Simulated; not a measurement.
**What goes wrong in a band-gap calculation: PbS (Galena)**

Aim: a reference run on PbS (Galena), then inputs with one mistake each.

Method: DFT, PBE, plane waves, PAW; PAW set soft_1.

The database entry behind the starting cell differs from later determinations by our own check (about 0.1 % short), so it need not match the best structure at ambient conditions.

## Step 1: Set-up

It takes space group Fm-3m (No. 225, cubic). Conventional cell: a = 5.931 Å, b = 5.931 Å, c = 5.931 Å, α = 90.00°, β = 90.00°, γ = 90.00°. Nearest to Pb lie 6 S at 2.97 Å. S has 6 Pb at 2.97 Å nearest. Farther neighbours and most contacts between anions are not listed.

The cell and positions come from the Crystallography Open Database and are kept as given unless a step says otherwise. Spin-orbit coupling is left out unless a step names it.

## Step 2: The sound run: PBE bands

Levels along a band path, at the cheap level, show where the edges lie and whether the meshes to come will hold them.

input.yaml

```yaml
crystal:
  lattice:
    - [0.0, 2.96575, 2.96575]
    - [2.96575, 0.0, 2.96575]
    - [2.96575, 2.96575, 0.0]
  atoms:
    - { symbol: Pb, position: [0.0, 0.0, 0.0] }
    - { symbol: S, position: [0.5, 0.5, 0.5] }
kpoints:
  mp_grid: { grid: [6, 6, 6] }
  band_path:
    path:
      - [[0.0, 0.0, 0.0], [0.5, 0.0, 0.5], [0.625, 0.25, 0.625]]
      - [[0.375, 0.375, 0.75], [0.0, 0.0, 0.0], [0.5, 0.5, 0.5], [0.5, 0.25, 0.75], [0.5, 0.0, 0.5]]
    npoints: 10
hamiltonian:
  xc: pbe
  pseudopotentials: { kind: paw, paw: { folder: soft_1 } }
scf:
  occupations: { method: fermi_dirac, width: 0.02 }
  n_extra_bands: 4
output:
  eigenvalues: true
```

Command:

```bash
> dft run input.yaml --threads 24 --pin off --max-ram 82944MiB --backend cuda --events-out ev --progress --plain --runs-dir out --devices 1 --max-vram 78GiB
```

Numbers of over 12 decimals in the logs are rounded to 6 here.

What it wrote:

```text
scf.n_extra_bands = 4 over 10 filled bands (N_el = 20.0): the run solves 14 bands
GPUs: using 1 of 1 available (devices: 1).
Engine: dft, aarch64-unknown-linux-gnu
Pseudopotentials: kind: paw
Pseudopotential: Pb, paw, valence charge 14, recommended cutoff 420 eV (normal), soft_1/Pb.paw
Pseudopotential: S, paw, valence charge 6, recommended cutoff 420 eV (normal), soft_1/S.paw
Functional definition: PBE
  parameter kappa = 0.804
  parameter beta = 0.066725
  exchange = pbe_x(kappa = kappa, mu = beta*pi^2/3)
  correlation = pbe_c(beta = beta)
device memory: the entry about to start is reckoned to put 0.7 GiB on a device that reports 180.4 GiB free (of which the cap on the GPU budget leaves the run 78.0 GiB)
GPU FFT provider: cuFFT
GPU libraries: cuBLAS 13.8.1, cuFFT 12.4.0, cuSOLVER 12.3.2
GPU matrix products: emulated (plane waves: as basis.precision tells), large ones in fixed point in workspaces of 1.00 GiB
Crystal: 2 atoms, lattice volume = 52.172 Å³
Basis set: ecut = 420 eV, 965 PW (Γ)
Bands: 14, of which v1, the nominal top of the filled ones, is band 10 counted from 1 (9 counted from 0)
Symmetry: 48 space group operations
Space group: Fm-3m (ITA 225), of the structure as read, at distance tolerance 3.7e-5 Å
k-points: 16 of 216
Non-local potential: Pb, projectors of the file, l = 0: 2, l = 1: 2, l = 2: 2, l = 3: 1
Non-local potential: S, projectors of the file, l = 0: 2, l = 1: 2, l = 2: 1
PAW form: soft (Blöchl's): semilocal exchange-correlation on the pseudo side does not see the compensation charge
PAW one-centre angular grid: Pb, 590 points (default); XC on 64 Gauss nodes
PAW one-centre angular grid: S, 110 points (default); XC on 64 Gauss nodes
Initial density: superposition of atomic densities (chi_scale 0.1, normalization cell, long waves kept (reshape's long-wave potential 0.00 eV rms))
Initial wavefunctions: pseudopotential atomic-orbital guess
GPU buffer pool allocated for 27000 grid points (all kernels)
GPU transforms: local potential and band sums: pruned to the plane-wave sphere, on 30×30×30
Functional: x = pbe(κ = 0.804, μ = 0.219515), c = pbe(β = 0.066725)
SCF iter   1: F=—  HF=-12812.264032 eV  |F-HF|=—  |Δ(HF+E_count)|=         —  Δρ=3.10e-2  dr2=1.11e0  ethr=3.10e-3  ⟨swp⟩=7.2  Hψ=1521  notcnv=0
preconditioner: auto → none  [insulator: Δε(μ)=0.743 eV  Ē_g=15.332 eV  σ=0.020 eV  W_gap=1.00  n_scr=14 (ndim 8)  ℏωp=23.0 eV  f_vac=0.000  D(μ)=0.00/eV (n_scr^D=0)  ε∞_Penn≈3.2]
SCF iter   2: F=—  HF=-12812.019310 eV  |F-HF|=—  |Δ(HF+E_count)|=   2.45e-1  Δρ=1.36e-2  dr2=1.89e-1  ethr=3.10e-3  ⟨swp⟩=2.1  Hψ=426  notcnv=0
SCF iter   3: F=—  HF=-12811.978180 eV  |F-HF|=—  |Δ(HF+E_count)|=   4.11e-2  Δρ=1.90e-3  dr2=1.49e-3  ethr=9.47e-4  ⟨swp⟩=2.9  Hψ=365  notcnv=0
SCF iter   4: F=—  HF=-12811.978515 eV  |F-HF|=—  |Δ(HF+E_count)|=   3.36e-4  Δρ=5.01e-4  dr2=6.63e-5  ethr=7.47e-6  ⟨swp⟩=2.0  Hψ=576  notcnv=0
SCF iter   5: F=—  HF=-12811.978529 eV  |F-HF|=—  |Δ(HF+E_count)|=   1.44e-5  Δρ=1.11e-4  dr2=2.30e-6  ethr=3.31e-7  ⟨swp⟩=2.0  Hψ=367  notcnv=0
SCF iter   6: F=-12811.978533 eV  HF=-12811.978534 eV  |F-HF|=8.20e-8  |Δ(HF+E_count)|=   4.04e-6  Δρ=1.09e-5  dr2=9.12e-8  ethr=5.00e-10  ⟨swp⟩=5.9  Hψ=928  notcnv=0
SCF 1 converged in 6 iterations: F = -12811.978533 eV  dr2 = 9.12e-8
[...]
device memory: the entry about to start is reckoned to put 0.9 GiB on a device that reports 182.5 GiB free (of which the cap on the GPU budget leaves the run 78.0 GiB)
NSCF: frozen V_eff on 62 k-points, pencils in batches of 32, up to order 64
SCF converged after 6 iterations
Free energy (F): -12811.978533 eV
Harris-Foulkes:  -12811.978534 eV  (|F-HF|=8.20e-8)
Internal energy: -12811.978532 eV  (E = F + TS)
E sigma→0 (E₀):  -12811.978533 eV
Entropy (-TS):   -0.000002 eV (-0.001 meV/atom)
Fermi energy:    8.747921 eV
--- Per-component energies (eV) ---
  E_band       = -52.840349
  E_kinetic    = 397.167388
  E_local      = -1188.181591  (includes V_loc(G=0)·N_el)
  E_nonlocal   = 339.499043
  E_hartree    = 447.400614
  E_xc         = -295.750658
  E_vxc        = -221.720054  (∫ρ·V_xc dr)
  E_paw        = -10998.756919  (= ΣΔE_a)
  E_vpaw       = -274.411800  (= ΣTr[D̂ρ^β])
  E_aug_tail   = -0.000006  (compensation charges beyond the density's cutoff)
  E_ewald      = -1513.356403
  E_smearing   = -0.000002  (= −TS)
  E_closure    = -0.000000  (closes the sum)
  Σ components = -12811.978533   (vs F -12811.978533, Δ=0.00e0)
--- Band table (eV; the first three rows and the last of 16) ---
  k-point 0: bands = [... 6 lower, 2.5299, 6.3906, 6.3906, 6.3906, 13.7847, 13.7847, 13.7847, 15.2683]
  k-point 1: bands = [... 6 lower, 1.7801, 6.4642, 6.4642, 6.9416, 11.9816, 12.5835, 12.5835, 15.2326]
  k-point 2: bands = [... 6 lower, 0.4375, 6.6541, 6.6541, 7.8314, 10.0392, 11.1237, 11.1237, 15.9280]
  k-point 15: bands = [... 6 lower, 0.7763, 3.7339, 4.5933, 6.7597, 11.7311, 12.8180, 13.6648, 15.4395]
```

Run time: 1.8 s. Hardware: 1 × NVIDIA GB200 (shared by 2 runs) with 24 threads of Arm Neoverse V2, shared host; peak memory 1 GiB.

Numbers from this step:

```
filled bands         : 10
gap                  : 0.3666 eV
valence top at       : L
conduction bottom at : L
least direct gap     : 0.3666 eV
```

The gap is direct, at (0.500, 0.500, 0.500).

## Step 3: Faulty input 1

input.yaml, the sections that differ from step 2:

```yaml
kpoints:
  mp_grid: { grid: [6, 6, 6] }
scf:
  occupations: { method: fixed }
  n_extra_bands: 4
basis:
  ENCUT: 500
# crystal, hamiltonian, output: as in step 2
```

What it wrote:

```text
Error: YAML parse error: error: line 20 column 3: unknown field `ENCUT`, expected one of ecutwfc, ecutrho_ratio, smooth_cutoff_half_width, xc_grid, low_memory, fft_grid_basis, precision, gaussian, splines
  --> <input>:20:3
   |
18 |   eigenvalues: true
19 | basis:
20 |   ENCUT: 500
   |   ^ unknown field `ENCUT`, expected one of ecutwfc, ecutrho_ratio, smooth_cutoff_half_width, xc_grid, low_memory, fft_grid_basis, precision, gaussian, splines
```

Run time: 0.02 s. Hardware: 24 threads; peak memory 0.018 GiB.

Question: What is the fault?

The run ended with an error.

The program's message: “Error: YAML parse error: error: line 20 column 3: unknown field `ENCUT`, expected one of ecutwfc, ecutrho_ratio, smooth_cutoff_half_width, xc_grid, low_memory, fft_grid_basis, precision, gaussian, spl …”

The fault: a key or word of another program. The word belongs to another program; here the wavefunction cutoff is basis.ecutwfc, the mesh kpoints.mp_grid and the screened hybrid hse06.

## Step 4: Faulty input 2

input.yaml, the sections that differ from step 3:

```yaml
kpoints:
  mp_grid: { grid: [6, 6, 6] }
  band_path:
    path:
      - [0.0, 0.0, 0.0]
      - [0.5, 0.0, 0.5]
      - [0.625, 0.25, 0.625]
      - [0.375, 0.375, 0.75]
      - [0.5, 0.5, 0.5]
      - [0.5, 0.25, 0.75]
    npoints: 1
scf:
  occupations: { method: fixed }
  n_extra_bands: 4
  max_iter: 2
# crystal, hamiltonian, output: as in step 3
# basis: removed
```

What it wrote:

```text
scf.n_extra_bands = 4 over 10 filled bands (N_el = 20.0): the run solves 14 bands
GPUs: using 1 of 1 available (devices: 1).
[... 9 set-up lines left out ...]
device memory: the entry about to start is reckoned to put 0.7 GiB on a device that reports 182.4 GiB free (of which the cap on the GPU budget leaves the run 78.0 GiB)
GPU FFT provider: cuFFT
GPU libraries: cuBLAS 13.8.1, cuFFT 12.4.0, cuSOLVER 12.3.2
GPU matrix products: emulated (plane waves: as basis.precision tells), large ones in fixed point in workspaces of 1.00 GiB
Crystal: 2 atoms, lattice volume = 52.172 Å³
Basis set: ecut = 420 eV, 965 PW (Γ)
Bands: 14, of which v1, the nominal top of the filled ones, is band 10 counted from 1 (9 counted from 0)
[... 2 set-up lines left out ...]
k-points: 16 of 216
[... 7 set-up lines left out ...]
GPU buffer pool allocated for 27000 grid points (all kernels)
GPU transforms: local potential and band sums: pruned to the plane-wave sphere, on 30×30×30
[... 1 set-up line left out ...]
SCF iter   1: F=—  HF=-12812.264381 eV  |F-HF|=—  |Δ(HF+E_count)|=         —  Δρ=3.10e-2  dr2=1.10e0  ethr=3.10e-3  ⟨swp⟩=7.6  Hψ=2940  notcnv=0
preconditioner: auto → none  [insulator: Δε(μ)=0.743 eV  Ē_g=15.332 eV  n_scr=14 (ndim 8)  ℏωp=23.0 eV  f_vac=0.000  ε∞_Penn≈3.2]
SCF iter   2: F=—  HF=-12812.020757 eV  |F-HF|=—  |Δ(HF+E_count)|=   2.44e-1  Δρ=1.66e-2  dr2=1.79e-1  ethr=3.10e-3  ⟨swp⟩=7.3  Hψ=1946  notcnv=0
Error: did not converge after 2 iterations: dr2 = 1.79e-1 (threshold 1.00e-7), under the density mixer `msr1`, which `scf.mixing.algorithm: auto` chose by the deck's other keys (type `scf.mixing.algorithm: msr1` to keep it); at k-index 3, counted from 0 in this SCF's own list of k-points, the highest band that the last eigensolve's fill by count filled, 8.695259 eV, and the lowest that it left empty, 8.884633 eV, lay [...]
```

Run time: 1.2 s. Hardware: 1 × NVIDIA GB200 (shared by 2 runs) with 24 threads; peak memory 0.97 GiB.

**Question.** What is the fault?

The run stopped without converging, so none of its numbers is a property of the system.

The program's message: “Error: did not converge after 2 iterations: dr2 = 1.79e-1 (threshold 1.00e-7), under the density mixer `msr1`, which `scf.mixing.algorithm: auto` chose by the deck's other keys (type `scf.mixing.algor …”

The fault: too few SCF iterations. The loop ends before the density is self-consistent.

## Step 5: Faulty input 3

input.yaml, the sections that differ from step 4:

```yaml
kpoints:
  mp_grid: { grid: [3, 3, 3] }
scf:
  occupations: { method: fermi_dirac, width: 0.02 }
  n_extra_bands: 4
# crystal, hamiltonian, output: as in step 4
```

What it wrote:

```text
[...]
GPUs: using 1 of 1 available (devices: 1).
[...]
GPU FFT provider: cuFFT
GPU libraries: cuBLAS 13.8.1, cuFFT 12.4.0, cuSOLVER 12.3.2
[...]
Crystal: 2 atoms, lattice volume = 52.172 Å³
Basis set: ecut = 420 eV, 965 PW (Γ)
Bands: 14, of which v1, the nominal top of the filled ones, is band 10 counted from 1 (9 counted from 0)
[... 1 set-up line left out ...]
[...]
k-points: 4 of 27
[...]
GPU buffer pool allocated for 27000 grid points (all kernels)
[...]
SCF iter   1: F=—  HF=-12812.360572 eV  |F-HF|=—  |Δ(HF+E_count)|=         —  Δρ=2.98e-2  dr2=1.04e0  ethr=3.10e-3  ⟨swp⟩=7.0  Hψ=364  notcnv=0
[...]
SCF iter   6: F=-12812.091768 eV  HF=-12812.091769 eV  |F-HF|=2.76e-8  |Δ(HF+E_count)|=   6.13e-6  Δρ=7.51e-6  dr2=5.00e-8  ethr=5.00e-10  ⟨swp⟩=6.2  Hψ=234  notcnv=0
SCF 1 converged in 6 iterations: F = -12812.091768 eV  dr2 = 5.00e-8
[...]
SCF converged after 6 iterations
Free energy (F): -12812.091768 eV
[...]
Internal energy: -12812.091768 eV  (E = F + TS)
E sigma→0 (E₀):  -12812.091768 eV
Fermi energy:    8.907164 eV
[...]
--- Band table (eV) ---
  k-point 0: bands = [... 6 lower, 2.5016, 6.3537, 6.3537, 6.3537, 13.7680, 13.7680, 13.7680, 15.2481]
  k-point 1: bands = [... 6 lower, 0.4158, 6.6159, 6.6159, 7.7984, 10.0160, 11.1063, 11.1063, 15.9043]
  k-point 2: bands = [... 6 lower, 1.1216, 5.2920, 5.3865, 5.3865, 12.2833, 12.7909, 13.7568, 13.7568]
  k-point 3: bands = [... 6 lower, 0.3154, 4.0625, 5.9331, 6.5950, 11.1957, 11.9553, 13.2818, 15.7577]
```

Wall time 1.8 s (1 × NVIDIA GB200 (shared by 2 runs) with 24 threads); peak memory 0.97 GiB; 1.5 s of CPU time.

It printed:

- Fermi energy: 8.907 eV
- gap: 2.218 eV
- least direct gap: 2.218 eV

**Question.** What is the fault?

The run ended normally, though the input holds a fault or crude settings.

The fault: gap read off a coarse mesh, no band path. The gap is then the least over a few points, which may miss the edges; the density is rough too. The gap by band count reads 2.22 eV against 0.37 eV.

## Step 6: Faulty input 4

input.yaml, the sections that differ from step 5:

```yaml
kpoints:
  mp_grid: { grid: [6, 6, 6] }
  band_path:
    path:
      - [0.0, 0.0, 0.0]
      - [0.5, 0.0, 0.5]
      - [0.625, 0.25, 0.625]
      - [0.375, 0.375, 0.75]
      - [0.5, 0.5, 0.5]
      - [0.5, 0.25, 0.75]
    npoints: 1
scf:
  occupations: { method: fermi_dirac, width: 0.05 }
  n_extra_bands: 4
  max_iter: 60
total_charge: -1
# crystal, hamiltonian, output: as in step 5
```

What it wrote:

```text
[...]
GPUs: using 1 of 1 available (devices: 1).
[...]
GPU FFT provider: cuFFT
GPU libraries: cuBLAS 13.8.1, cuFFT 12.4.0, cuSOLVER 12.3.2
[...]
Crystal: 2 atoms, lattice volume = 52.172 Å³
Basis set: ecut = 420 eV, 965 PW (Γ)
Bands: 15, of which v1, the nominal top of the filled ones, is band 11 counted from 1 (10 counted from 0)
[... 1 set-up line left out ...]
[...]
k-points: 16 of 216
[...]
GPU buffer pool allocated for 27000 grid points (all kernels)
[...]
SCF iter   1: F=—  HF=-12804.311098 eV  |F-HF|=—  |Δ(HF+E_count)|=         —  Δρ=8.12e-2  dr2=5.46e0  ethr=3.10e-3  ⟨swp⟩=6.6  Hψ=1508  notcnv=0
[...]
SCF iter   7: F=-12801.992528 eV  HF=-12801.992528 eV  |F-HF|=2.33e-9  |Δ(HF+E_count)|=   4.13e-7  Δρ=3.78e-6  dr2=3.55e-9  ethr=4.76e-10  ⟨swp⟩=6.0  Hψ=1243  notcnv=0
SCF 1 converged in 7 iterations: F = -12801.992528 eV  dr2 = 3.55e-9
[...]
NSCF: frozen V_eff on 6 k-points
SCF converged after 7 iterations
Free energy (F): -12801.992528 eV
[...]
Internal energy: -12801.979916 eV  (E = F + TS)
E sigma→0 (E₀):  -12801.986222 eV
Entropy (-TS):   -0.012611 eV (-6.306 meV/atom)
Fermi energy:    10.228264 eV
[...]
--- Band table (eV; the first three rows and the last of 16) ---
  k-point 0: bands = [... 7 lower, 6.1518, 6.1518, 6.1518, 13.5200, 13.5200, 13.5200, 14.7831, 14.7831]
  k-point 1: bands = [... 7 lower, 6.2229, 6.2229, 6.7148, 11.6089, 12.2848, 12.2848, 14.6463, 15.4084]
  k-point 2: bands = [... 7 lower, 6.4089, 6.4089, 7.5867, 9.6553, 10.8102, 10.8102, 15.3063, 16.8257]
  k-point 15: bands = [... 7 lower, 3.3689, 4.2683, 6.5239, 11.4386, 12.3291, 13.3045, 15.0814, 17.8039]
```

Elapsed: 1.1 s, on 1 × NVIDIA GB200 (shared by 2 runs) with 24 threads; peak memory 1 GiB; 1.8 s of CPU time.

It printed:

```
Fermi energy : 10.23 eV
```

Question: What is the fault?

The run ended normally, though the input holds a fault or crude settings.

The fault: a charged cell. The added or removed charge fills or empties states, and the cell is no longer the neutral crystal; it is another system.

## Step 7: Outcome

```
sound run                                : gap 0.37 eV
a key or word of another program         : refused
too few SCF iterations                   : not converged
gap read off a coarse mesh, no band path : converged, gap 2.22 eV
a charged cell                           : converged
```

In words: 1 of the 4 faulty inputs ran to the end and printed a gap: a normal exit is no proof of a sound input, and warnings, forces and pressure in the log are worth a look.

[Paths, hosts, dates, memory and timing lines, banners, echoed tables and standing remarks are left out of the program output.]

[Logs are printed without paths, hosts, clocks, repeated set-up lines and the standing remarks that a program may print on its own settings, such as how far it seeks lower states.]

[Runs of the session that timed out or met a known fault of the program may be left out.]

[Cells called generated may have been cut or substituted from an entry of the Crystallography Open Database or the Materials Project.]

[Hosts, paths, dates, database ids (printed as entryN), source tags and the programs' standing remarks are cut or masked in the printed files.]
